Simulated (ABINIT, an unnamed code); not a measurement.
# HgS (Cinnabar): G0W0 on several meshes in ABINIT

Wanted: mesh dependence and cost of G0W0 for HgS (Cinnabar).

Method: PBE and many-body steps on it, plane waves, in ABINIT 10.8.3.

Report form: the programs' logs are mostly left out.

### 1. Starting point

Symmetry: P3_221, No. 154, trigonal system. The conventional cell has a = 4.145 Å, b = 4.145 Å, c = 9.496 Å, α = 90.00°, β = 90.00°, γ = 120.00°. Hg has 2 S at 2.37 Å nearest. Nearest to S lie 2 Hg at 2.37 Å. Farther neighbours and most contacts between anions are not listed.

The cell and positions come from the Crystallography Open Database and are kept as given unless a step says otherwise. Spin-orbit coupling is left out unless a step names it.

### 2. Empty states on the mesh, 3×3×2 mesh, 506 bands

This step: ABINIT 10.8.3; DFT, PBE, plane waves, norm-conserving pseudopotentials.

The sums over transitions need many empty states on a uniform mesh; this step solves for them.

Input file run.abi:

```
acell 3*1.0 Angstrom
rprim 
  4.145000000008 -0.000000000002 0.000000000000
  -2.072500000002 3.589675298694 0.000000000000
  0.000000000000 0.000000000000 9.496000000000
ntypat 2
znucl 80 16
natom 6
typat 1 1 1 2 2 2
xred 
  0.719800000000 0.000000000000 0.666666666667
  0.000000000000 0.719800000000 0.333333333333
  0.280200000000 0.280200000000 0.000000000000
  0.488900000000 0.000000000000 0.166666666667
  0.000000000000 0.488900000000 0.833333333333
  0.511100000000 0.511100000000 0.500000000000
pp_dirpath "pseudos"
pseudos "Hg.upf, S.upf"
ecut 29
ngkpt 3 3 2
nshiftk 1
shiftk 0 0 0
kptopt 1
chksymbreak 0
iscf -2
irdden 1
istwfk *1
nband 506
nbdbuf 46
tolwfr 1e-09
nstep 60
prtvol 0
indata_prefix "in"
outdata_prefix "out"
tmpdata_prefix "tmp"
```

Started as:

```console
$ OMP_NUM_THREADS=1 mpirun -n 8 abinit run.abi > log
```

Elapsed: 4.6 min, on 8 MPI ranks of Arm Neoverse V2, shared host; peak memory 0.97 GiB.

Numbers from this step:

| Property | Result |
| --- | --- |
| gap | 1.441 eV |
| k of the valence top | 0, 0, 0 |
| k of the conduction bottom | 0, 0, 0 |
| least direct gap | 1.441 eV |
| k points computed | 6 |
| lowest point of the top converged band, above the valence top | 110.6524 eV |

On this mesh the gap is 1.441 eV.

The density comes from a self-consistent run that is not shown.

### 3. Screening, 3×3×2 mesh, 211 bands, screening to 141.5 eV

The RPA dielectric matrix is built and inverted for each q.

This step: RPA screening on PBE, plane waves, norm-conserving pseudopotentials.

run.abi: that of step 2 with these lines changed.

```diff
@@ -24,10 +24,11 @@
 chksymbreak 0
-iscf -2
-irdden 1
 istwfk *1
-nband 506
-nbdbuf 46
-tolwfr 1e-09
-nstep 60
-prtvol 0
+occopt 1
+irdwfk 1
+optdriver 3
+nband 211
+ecuteps 5.2
+inclvkb 2
+awtr 1
+symchi 1
 indata_prefix "in"
```

It took 1.8 min on 8 MPI ranks; peak memory 3.9 GiB; 14 min of CPU time.

Numbers from this step:

| Item | Value |
| --- | --- |
| ε∞ with local fields, on this mesh, along the program's q direction | 8.52 |
| the same without local fields | 9.900 |
| plasma frequency | 27.59 eV |
| plane waves in the screening matrix | 493 |

Local fields lower ε∞ by 14 %. On a Γ-centred mesh this coarse the value itself is usually too large, while a short band sum pulls it down.

### 4. 3×3×2

The self-energy is evaluated for the states that the input lists, and the levels follow from it, in one-shot runs by the linearised quasiparticle equation.

This step: G0W0 on PBE, plane waves, norm-conserving pseudopotentials.

run.abi: that of step 3 with these lines changed.

```diff
@@ -27,8 +27,15 @@
 irdwfk 1
-optdriver 3
+optdriver 4
 nband 211
+gwcalctyp 0
+ecutsigx 29
+symsigma 1
+nkptgw 1
+kptgw 
+  0.0000000000 0.0000000000 0.0000000000
+bdgw 
+  38 42
 ecuteps 5.2
-inclvkb 2
-awtr 1
-symchi 1
+irdscr 1
+ppmodel 1
 indata_prefix "in"
```

It took 11 s on 8 MPI ranks; peak memory 2.4 GiB.

This step gave:

| Quantity | Value |
| --- | --- |
| G0W0 gap on the points computed | 2.304 eV |
| starting gap on the mesh | 1.441 eV |
| k of the valence top | 0, 0, 0 |
| k of the conduction bottom | 0, 0, 0 |
| Z at the valence top | 0.789 |
| Z at the conduction bottom | 0.806 |
| least direct G0W0 gap on the computed points | 2.304 eV |

The gap on the mesh goes from 1.44 eV to 2.30 eV, a correction of +0.86 eV.

### 5. Empty states on the mesh, 3×3×1 mesh, 231 bands

This step: DFT, PBE, plane waves, norm-conserving pseudopotentials.

run.abi: that of step 4 with these lines changed.

```diff
@@ -19,3 +19,3 @@
 ecut 29
-ngkpt 3 3 2
+ngkpt 3 3 1
 nshiftk 1
@@ -24,18 +24,10 @@
 chksymbreak 0
+iscf -2
+irdden 1
 istwfk *1
-occopt 1
-irdwfk 1
-optdriver 4
-nband 211
-gwcalctyp 0
-ecutsigx 29
-symsigma 1
-nkptgw 1
-kptgw 
-  0.0000000000 0.0000000000 0.0000000000
-bdgw 
-  38 42
-ecuteps 5.2
-irdscr 1
-ppmodel 1
+nband 231
+nbdbuf 20
+tolwfr 1e-09
+nstep 60
+prtvol 0
 indata_prefix "in"
```

It took 77 s on 8 MPI ranks; peak memory 0.69 GiB; 10 min of CPU time.

Numbers from this step:

| Quantity | Value |
| --- | --- |
| gap | 1.441 eV |
| k of the valence top | 0, 0, 0 |
| k of the conduction bottom | 0, 0, 0 |
| least direct gap | 1.441 eV |
| k points computed | 3 |
| lowest point of the top converged band, above the valence top | 58.5692 eV |

On this mesh the gap is 1.441 eV.

### 6. Screening, 3×3×1 mesh, 211 bands, screening to 141.5 eV

This step: RPA screening on PBE, plane waves, norm-conserving pseudopotentials.

run.abi: that of step 5 with these lines changed.

```diff
@@ -24,10 +24,11 @@
 chksymbreak 0
-iscf -2
-irdden 1
 istwfk *1
-nband 231
-nbdbuf 20
-tolwfr 1e-09
-nstep 60
-prtvol 0
+occopt 1
+irdwfk 1
+optdriver 3
+nband 211
+ecuteps 5.2
+inclvkb 2
+awtr 1
+symchi 1
 indata_prefix "in"
```

Wall time 39 s (8 MPI ranks); peak memory 2.5 GiB; 5.1 min of CPU time.

Numbers from this step:

```
ε∞ with local fields, on this mesh, along the program's q direction : 8.592
the same without local fields                                       : 10.01
plasma frequency                                                    : 27.59 eV
plane waves in the screening matrix                                 : 493
```

### 7. 3×3×1

This step: G0W0 on PBE, plane waves, norm-conserving pseudopotentials.

run.abi: that of step 6 with these lines changed.

```diff
@@ -27,8 +27,15 @@
 irdwfk 1
-optdriver 3
+optdriver 4
 nband 211
+gwcalctyp 0
+ecutsigx 29
+symsigma 1
+nkptgw 1
+kptgw 
+  0.0000000000 0.0000000000 0.0000000000
+bdgw 
+  38 42
 ecuteps 5.2
-inclvkb 2
-awtr 1
-symchi 1
+irdscr 1
+ppmodel 1
 indata_prefix "in"
```

Elapsed: 7.2 s, on 8 MPI ranks; peak memory 1.5 GiB; 56 s of CPU time.

This step gave:

- G0W0 gap on the points computed: 2.341 eV
- starting gap on the mesh: 1.441 eV
- k of the valence top: 0, 0, 0
- k of the conduction bottom: 0, 0, 0
- Z at the valence top: 0.785
- Z at the conduction bottom: 0.799
- least direct G0W0 gap on the computed points: 2.341 eV

Against G0W0 in ABINIT (3×3×2 mesh, 211 bands, screening to 141.5 eV, Godby-Needs plasmon pole), the gap moves by +0.037 eV.

### 8. Empty states on the mesh, 6×6×2 mesh, 231 bands

This step: DFT, PBE, plane waves, norm-conserving pseudopotentials.

run.abi: that of step 7 with these lines changed.

```diff
@@ -19,3 +19,3 @@
 ecut 29
-ngkpt 3 3 1
+ngkpt 6 6 2
 nshiftk 1
@@ -24,18 +24,10 @@
 chksymbreak 0
+iscf -2
+irdden 1
 istwfk *1
-occopt 1
-irdwfk 1
-optdriver 4
-nband 211
-gwcalctyp 0
-ecutsigx 29
-symsigma 1
-nkptgw 1
-kptgw 
-  0.0000000000 0.0000000000 0.0000000000
-bdgw 
-  38 42
-ecuteps 5.2
-irdscr 1
-ppmodel 1
+nband 231
+nbdbuf 20
+tolwfr 1e-09
+nstep 60
+prtvol 0
 indata_prefix "in"
```

It took 2.5 min on 8 MPI ranks; peak memory 1.1 GiB; 20 min of CPU time.

Numbers from this step:

```
gap                                                           : 1.441 eV
k of the valence top                                          : 0, 0, 0
k of the conduction bottom                                    : 0, 0, 0
least direct gap                                              : 1.441 eV
k points computed                                             : 14
lowest point of the top converged band, above the valence top : 58.4476 eV
```

On this mesh the gap is 1.441 eV.

### 9. Screening, 6×6×2 mesh, 211 bands, screening to 141.5 eV

This step: RPA screening on PBE, plane waves, norm-conserving pseudopotentials.

run.abi: that of step 8 with these lines changed.

```diff
@@ -24,10 +24,11 @@
 chksymbreak 0
-iscf -2
-irdden 1
 istwfk *1
-nband 231
-nbdbuf 20
-tolwfr 1e-09
-nstep 60
-prtvol 0
+occopt 1
+irdwfk 1
+optdriver 3
+nband 211
+ecuteps 5.2
+inclvkb 2
+awtr 1
+symchi 1
 indata_prefix "in"
```

Elapsed: 12 min, on 8 MPI ranks; peak memory 7.4 GiB.

Numbers from this step:

| Quantity | Value |
| --- | --- |
| ε∞ with local fields, on this mesh, along the program's q direction | 7.654 |
| the same without local fields | 8.953 |
| plasma frequency | 27.59 eV |
| plane waves in the screening matrix | 493 |

### 10. 6×6×2

This step: G0W0 on PBE, plane waves, norm-conserving pseudopotentials.

run.abi: that of step 9 with these lines changed.

```diff
@@ -27,8 +27,15 @@
 irdwfk 1
-optdriver 3
+optdriver 4
 nband 211
+gwcalctyp 0
+ecutsigx 29
+symsigma 1
+nkptgw 1
+kptgw 
+  0.0000000000 0.0000000000 0.0000000000
+bdgw 
+  38 42
 ecuteps 5.2
-inclvkb 2
-awtr 1
-symchi 1
+irdscr 1
+ppmodel 1
 indata_prefix "in"
```

Wall time 23 s (8 MPI ranks); peak memory 4.9 GiB; 3.1 min of CPU time.

This step gave:

| Item | Value |
| --- | --- |
| G0W0 gap on the points computed | 2.33 eV |
| starting gap on the mesh | 1.441 eV |
| k of the valence top | 0, 0, 0 |
| k of the conduction bottom | 0, 0, 0 |
| least direct G0W0 gap on the computed points | 2.33 eV |

Against G0W0 in ABINIT (3×3×2 mesh, 211 bands, screening to 141.5 eV, Godby-Needs plasmon pole), the gap moves by +0.026 eV.

### 11. The runs together

Times are wall times on 8 MPI ranks of Arm Neoverse V2, shared host, good to a factor of about two. A run's time includes the screening step that it read.

```csv
run,mesh,bands,screening cutoff (eV),DFT gap (eV),gap on the mesh (eV),direct (eV),ε∞ used,time
3×3×2,3×3×2,211,141.5,1.441,2.304,2.304,8.52,2 min
3×3×1,3×3×1,211,141.5,1.441,2.341,2.341,8.59,46 s
6×6×2,6×6×2,211,141.5,1.441,2.330,2.330,7.65,13 min
```

### 12. Summary of results

| Property | Result |
| --- | --- |
| 3×3×2 | 2.304 eV |
| 3×3×1 | 2.341 eV |
| 6×6×2 | 2.330 eV |
| known limits | not at the basis limit; no spin-orbit coupling; coarse k mesh |

**Reading.** 3×3×1: +0.037 eV against 3×3×2. 6×6×2: +0.026 eV against 3×3×2. Bands and cutoff are finite, so the gap is not at the basis limit. The miss can reach some tenths of an eV and take either sign; the mesh is an error of its own. In the G0W0 runs levels were corrected at 1 k point alone, so a gap called «on the mesh» is the least over those, and an edge elsewhere would be missed. The 3×3×2 mesh is coarse for this cell, which bears on the long-range parts of exchange and screening. The many-body steps are scalar-relativistic: spin-orbit coupling is not in them.

[Paths, hosts, dates, memory and timing lines, banners, echoed tables and standing remarks are left out of the program output.]

[Logs are printed without paths, hosts, clocks, repeated set-up lines and the standing remarks that a program may print on its own settings, such as how far it seeks lower states.]

[Runs of the session that timed out or met a known fault of the program may be left out.]

[Hosts, paths, dates, database ids (printed as entryN), source tags and the programs' standing remarks are cut or masked in the printed files.]

[G0W0 gaps are taken among the corrected bands and points alone; a level outside them can change the order at an edge.]

[Where the unnamed code stands beside ABINIT at settings called matched, ABINIT's density can come from a denser mesh and the files from another edition; pairs whose starting gaps differed by over 0.03 eV were left out, so agreement reads better than it is.]
